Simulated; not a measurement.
# Angle-resolved view of monolayer T-TaS2, part 3 of 3

Aim: the bands that angle-resolved photoemission would see on monolayer T-TaS2, and the vacuum level. The plain 1×1 cell leaves out the charge-density wave that the real sheet forms.

DFT, PBEsol, plane-wave PAW, default files, scalar-relativistic (the session's first sound run).

So far, work function, upper face (eV): step 2 (relaxation) 4.89.

### 3. Layer-resolved bands, DOS and potential (continued)

Broadened DOS, unweighted empty DOS against E, zero at the Fermi level; read off at these points:

E (eV), broadened DOS, unweighted empty DOS (states/eV/cell) and a bar:
```
    -0.93       0.00 
    -0.62       0.00 
    -0.42       0.05 #
    -0.12       0.54 #######
    -0.03       0.85 ##########
     0.07       1.13 ##############
     0.38       1.25 ###############
     0.57       1.24 ###############
     0.88       1.55 ###################
     1.18       1.57 ###################
     1.38       1.51 ##################
     1.68       1.74 #####################
     1.88       1.65 ####################
     2.17       1.78 ######################
     2.38       1.98 ########################
     2.48       1.99 ########################
     2.67       1.86 #######################
     2.98       1.18 ##############
     3.17       1.09 #############
     3.48       2.04 #########################
     3.67       2.44 ##############################
     3.77       2.45 ##############################
     3.98       2.23 ###########################
     4.17       1.96 ########################
     4.47       1.63 ####################
```

The spectra weight each projected shell by its atomic cross section (Dirac–Hartree–Slater) and angular factor, for unpolarised light with the analyser at 54.7° from the beam. Broadening, on top of any smearing of the DOS itself: a Gaussian of 0.45 eV and a Lorentzian of 0.05 eV plus 0.03 times the binding energy (full widths), Fermi edge at 300 K. Each atom is damped by exp[−depth/(λ cos θ)], θ = 0° from the normal, λ from the universal curve. The files freeze Ta 4f, so the spectra stop above those lines. Curves are cut 10 eV under the photon energy, above any shell that the free atom's threshold puts out of reach, or at the lower edge of the window: 11.2 eV at 21.2 eV, 16.6 eV at 40.8 eV, 16.6 eV at 150 eV, 16.6 eV at 1486.7 eV and 16.6 eV at 9251.7 eV. A star in tables and legends marks shells that hold the states left over by the projection (1.2 % of the filled ones), a stand-in for orbitals that the files don't project on. Dipole terms alone, which is rough above 3 keV; no background, satellites or final-state effects.

Share of each shell in the spectrum's area (%), by photon energy:

```csv
shell,21.2 eV,40.8 eV,150 eV,1486.7 eV,9251.7 eV
S 3s,0.0,10.4,26.1,32.5,41.8
S 3p,34.6,16.9,69.5,21.1,5.2
Ta 6s,0.0,0.1,0.4,1.3,6.2
Ta 5d,65.2,72.5,3.9,44.9,46.0
```

Regions along c: top from 10.1 to 14.5 Å, middle from 8.4 to 9.6 Å.

States with weight above 0.08 nearest the zero at K of the zone, within the window kept, -6.9 to 4.5 eV (levels that the program groups as degenerate share a row):

```csv
E (eV),"weight, total","weight, top","weight, middle",spin
-3.65,2.00,0.54,0.58,down
-3.65,2.00,0.54,0.58,up
-3.50,1.00,0.39,0.04,down
-3.50,1.00,0.39,0.04,up
1.30,1.00,0.06,0.60,down
1.30,1.00,0.06,0.60,up
1.65,2.00,0.32,1.02,down
1.65,2.00,0.32,1.02,up
4.41,2.00,0.37,0.83,down
4.41,2.00,0.37,0.83,up
```

States with weight above 0.08 nearest the zero at Γ of the zone, within the window kept, -6.9 to 4.5 eV (levels that the program groups as degenerate share a row):

```csv
E (eV),"weight, total","weight, top","weight, middle",spin
-3.99,2.00,0.34,0.78,down
-3.99,2.00,0.34,0.78,up
-2.66,1.00,0.30,0.12,down
-2.66,1.00,0.30,0.12,up
-0.76,2.00,0.75,0.08,down
-0.76,2.00,0.75,0.08,up
0.04,2.00,0.15,1.10,down
0.04,2.00,0.15,1.10,up
0.41,1.00,0.23,0.25,down
0.41,1.00,0.23,0.25,up
```

States with weight above 0.08 nearest the zero at M of the zone, within the window kept, -6.9 to 4.5 eV (levels that the program groups as degenerate share a row):

```csv
E (eV),"weight, total","weight, top","weight, middle",spin
-2.85,1.00,0.30,0.20,down
-2.85,1.00,0.30,0.20,up
-2.01,1.00,0.35,0.08,down
-2.01,1.00,0.35,0.08,up
-1.14,1.00,0.20,0.32,down
-1.14,1.00,0.20,0.32,up
2.46,1.00,0.01,0.84,down
2.46,1.00,0.01,0.84,up
3.03,1.00,0.04,0.69,down
3.03,1.00,0.04,0.69,up
```

The largest force component on a free atom is 0.177 eV/Å. The relaxation held a dispersion term that this run leaves out, so the two needn't agree; the term doesn't enter the levels. The work function differs by 0.16 eV from that of the relaxation's coarser mesh, a measure of the mesh error. The starting moments died away, so the state found is non-magnetic. At the Fermi level the DOS is 1.66 states/eV a cell, and on the broadened curves Ta 5d holds 70 % of the total there.

### 4. With spin–orbit coupling

This step: DFT, PBEsol, plane-wave PAW, default files, with spin-orbit coupling.

Spin–orbit coupling splits and shifts levels of heavy atoms, so the bands are solved again with spinors.

File input.yaml:

```yaml
crystal:
  lattice:
    - [3.3500000002, 0.0, 0.0]
    - [-1.6750000001, 2.9011851028, 0.0]
    - [0.0, 0.0, 17.93]
  atoms:
    - { symbol: S, position: [0.3333333333, 0.6666666667, 0.5842927454] }
    - { symbol: Ta, position: [0.0, 0.0, 0.5], spin: 0.6, spin_axis: [0, 0, -1] }
    - { symbol: S, position: [0.6666666667, 0.3333333333, 0.4157072546] }
magnetization:
  noncollinear: true
  spin_orbit: true
kpoints:
  mp_grid: { grid: [12, 12, 1] }
  band_path:
    path:
      - [0.3333333333333, 0.3333333333333, 0.0]
      - [0.0, 0.0, 0.0]
      - [0.5, 0.0, 0.0]
      - [0.3333333333333, 0.3333333333333, 0.0]
    npoints: 20
scf:
  occupations: { method: fermi_dirac, width: 0.02 }
  n_extra_bands: 16
hamiltonian:
  xc: pbesol
  pseudopotentials: { kind: paw_fr }
output:
  forces: true
  write_potential: true
  volumetric_format: []
  fatbands: true
```

Command:

```
$ dft run input.yaml --threads 4 --pin off --max-ram 10240MiB --backend cpu --events-out ev --progress --plain --runs-dir out
```

Numbers of over 12 decimals in the logs are rounded to 6 here.

Output:

```text
[...]
Crystal: 3 atoms, lattice volume = 174.261 Å³
Basis set: ecut = 420 eV, 3455 PW (Γ), exchange–correlation on 48×48×240 points (8 copies of the dense FFT grid, shifted against one another)
Bands: 41, of which v1, the nominal top of the filled ones, is band 25 counted from 1 (24 counted from 0)
Symmetry: 6 space group operations + 6 with time reversal
[...]
k-points: 19 of 144 (time reversal used)
Projection manifold: j_resolved (fully-relativistic pseudo-atomic orbitals)
[...]
Starting moments: Σ|m| = 0.6 μB on 1 of 3 sites
[...]
SCF iter   1: F=—  HF=-11602.113691 eV  |F-HF|=—  |Δ(HF+E_count)|=         —  Δρ=2.74e-2  dr2=1.65e0  dr2_m=9.10e-2  ethr=3.10e-3  |M|=1.67e-1 ∫|m|=1.88e-1 μB  |m|>n=1.5e-1 m-floor=1.5e-1 τ_xc=0.0e0 mc-row=1.5e-1  β_m=0.30  ⟨swp⟩=10.3  Hψ=5149  notcnv=0  defer=80
[...]
SCF iter   7: F=—  HF=-11601.618611 eV  |F-HF|=—  |Δ(HF+E_count)|=   8.46e-4  Δρ=2.44e-3  dr2=8.42e-6  dr2_m=2.38e-3  ethr=4.83e-7  |M|=7.24e-2 ∫|m|=9.00e-2 μB  |m|>n=2.0e-1 m-floor=2.0e-1 τ_xc=4.0e-5 mc-row=2.0e-1 uncertified=3523  β_m=0.30  ⟨swp⟩=3.2  Hψ=1390  notcnv=0  defer=183
[...]
spin-set hold released at iteration 7 (site moments contracting): the magnetisation degrees of freedom join the quasi-Newton model from the next iteration; the mixer history was flushed
SCF iter   8: F=—  HF=-11601.619080 eV  |F-HF|=—  |Δ(HF+E_count)|=   4.70e-4  Δρ=1.87e-3  dr2=3.27e-6  dr2_m=1.40e-3  ethr=3.37e-8  |M|=6.45e-2 ∫|m|=8.00e-2 μB  |m|>n=1.9e-1 m-floor=1.9e-1 τ_xc=3.2e-5 mc-row=1.9e-1 uncertified=3586  β_m=0.65  ⟨swp⟩=3.3  Hψ=1368  notcnv=0  defer=183
[...]
SCF iter  16: F=-11601.620288 eV  HF=-11601.620288 eV  |F-HF|=2.55e-11  |Δ(HF+E_count)|=   2.17e-9  Δρ=1.94e-7  dr2=3.35e-12  dr2_m=1.86e-11  ethr=1.00e-12  |M|=1.59e-5 ∫|m|=1.89e-5 μB  |m|>n=0.0e0 m-floor=0.0e0 τ_xc=2.0e-9 mc-row=0.0e0  ⟨swp⟩=8.8  Hψ=4047  notcnv=0
[...]
SCF 1 converged in 16 iterations: F = -11601.620288 eV  dr2 = 3.35e-12
[...]
WARN: The output density's exchange-correlation potential varies sharply where the density is thin. Do not read a vacuum level from v_tot or v_xc, or from such a field of the output density. On a cell that repeats whose density bears no net charge and no dipole along the vacuum's axis use v_es (v_loc + v_h of the components); under efield.dipole_correction with no amplitude use v_es + v_field, which holds any externa [...]
SCF converged after 16 iterations
Magnetization: |M| = 0.0000 μB,  M = (-0.0000, +0.0000, +0.0000) μB
Absolute magnetization: 0.0000 μB (∫|m|, with the PAW one-centre terms)
  site 0: m = (-0.0000, -0.0000, -0.0000) μB, |m| = 0.0000 μB  (R = 1.01 Å)
  site 1: m = (+0.0000, +0.0000, +0.0000) μB, |m| = 0.0000 μB  (R = 1.01 Å)
  site 2: m = (+0.0000, +0.0000, -0.0000) μB, |m| = 0.0000 μB  (R = 1.01 Å)
Free energy (F): -11601.620288 eV
[...]
Internal energy: -11601.617552 eV  (E = F + TS)
E sigma→0 (E₀):  -11601.618920 eV
Entropy (-TS):   -0.002736 eV (-0.912 meV/atom)
Fermi energy:    0.078136 eV
[...]
--- Forces (eV/Å), atoms counted from 1 ---
  atom   1  S      0.00000000     0.00000000     0.16169146
  atom   2  Ta     0.00000000     0.00000000     0.00000000
  atom   3  S      0.00000000     0.00000000    -0.16169146
  max |Σ_I F_I| component: 4.63e-18 eV/Å
--- Band table (eV; the first three rows and the last of 19) ---
  k-point 0: bands = [... 21 lower, -0.7538, -0.6160, -0.6160, 0.0520, 0.0520, 0.1368, 0.1368, 0.5945, ... 12 higher]
  k-point 1: bands = [... 21 lower, -1.5178, -1.1107, -1.1107, 0.1745, 0.1746, 0.5637, 0.5638, 0.8777, ... 12 higher]
  k-point 2: bands = [... 21 lower, -1.9976, -1.6436, -1.6436, -0.0681, -0.0681, 1.1554, 1.1554, 1.3780, ... 12 higher]
  k-point 18: bands = [... 21 lower, -3.5575, -3.3729, -3.3729, 1.3534, 1.3535, 1.6178, 1.6178, 1.9037, ... 12 higher]
```

It took 43 s on 4 threads of AMD EPYC 7R13 (Zen 3), shared host; peak memory 1 GiB.

Numbers from this step:

- free energy: -11601.6203 eV
- energy at zero smearing: -11601.6189 eV
- smearing term TS: 0.002736 eV
- Fermi energy: 0.07814 eV
- symmetry operations: 6
- work function, upper face: 5.051 eV
- work function, lower face: 5.051 eV

The electronic bands at the labelled points (eV, zero at the Fermi level; # counts the bands kept):

```csv
point,#7,#8,#9,#10,#11,#12,#13,#14
K,-3.45,-3.45,1.27,1.27,1.54,1.54,1.83,1.83
halfway,-2.06,-2.06,0.27,0.27,0.79,0.79,2.38,2.38
Γ,-0.69,-0.69,-0.03,-0.03,0.06,0.06,0.52,0.52
halfway,-2.00,-2.00,-0.56,-0.56,1.54,1.54,1.76,1.76
M,-1.99,-1.99,-1.13,-1.13,2.42,2.42,3.09,3.09
halfway,-2.93,-2.93,0.06,0.06,2.16,2.16,2.57,2.57
K,-3.45,-3.45,1.27,1.27,1.54,1.54,1.83,1.83
```

Side by side:

```csv
quantity,this run,base run,difference
"work function, upper face (eV)",5.0507,5.0497,0.00100
"work function, lower face (eV)",5.0507,5.0497,0.00100
```

The starting moments have collapsed: the run ends non-magnetic.

### 5. Summary of results

```json
{
  "work function": "5.05 eV"
}
```

**Reading.** The Fermi level of monolayer T-TaS2 lies 5.05 eV below the vacuum. At 21.2 eV the valence spectrum has its highest listed peaks within 10.8 eV at 0.5 eV (Ta 5d), 2.6 eV (S 3p), 4.0 eV (Ta 5d) and 5.2 eV (Ta 5d). At 1486.7 eV the valence spectrum has its highest listed peaks within 13 eV at 0.5 eV (Ta 5d), 2.6 eV (S 3p), 4.0 eV (Ta 5d) and 5.2 eV (Ta 5d), and the deeper S 3s line at 13.2 eV is higher still. The shell named is the one with most of the intensity, cross sections included, not always the one with most states there. In the main run, from 1486.7 eV towards hard X-rays the S 3s share grows by 9 points, as its cross section falls more slowly with photon energy than those of the shells it gains on. With spin-orbit coupling on, the work function stays within 0.02 eV. This material forms a charge-density wave below an ordering temperature, which the 1×1 cell can't hold. The in-plane lattice is the parent's, not this functional's own. Small or evenly spaced maxima in the DOS and spectra can be ripples of the k-mesh.

[Logs are printed without paths, hosts, clocks, repeated set-up lines and the standing remarks that a program may print on its own settings, such as how far it seeks lower states.]

[Hosts, paths, dates, database ids (printed as entryN), source tags and the programs' standing remarks are cut or masked in the printed files.]

[Maps of the electrostatic potential energy from the program leave out the sawtooth potential of an applied field or a dipole correction, so their vacuum need not be flat; work functions include it.]
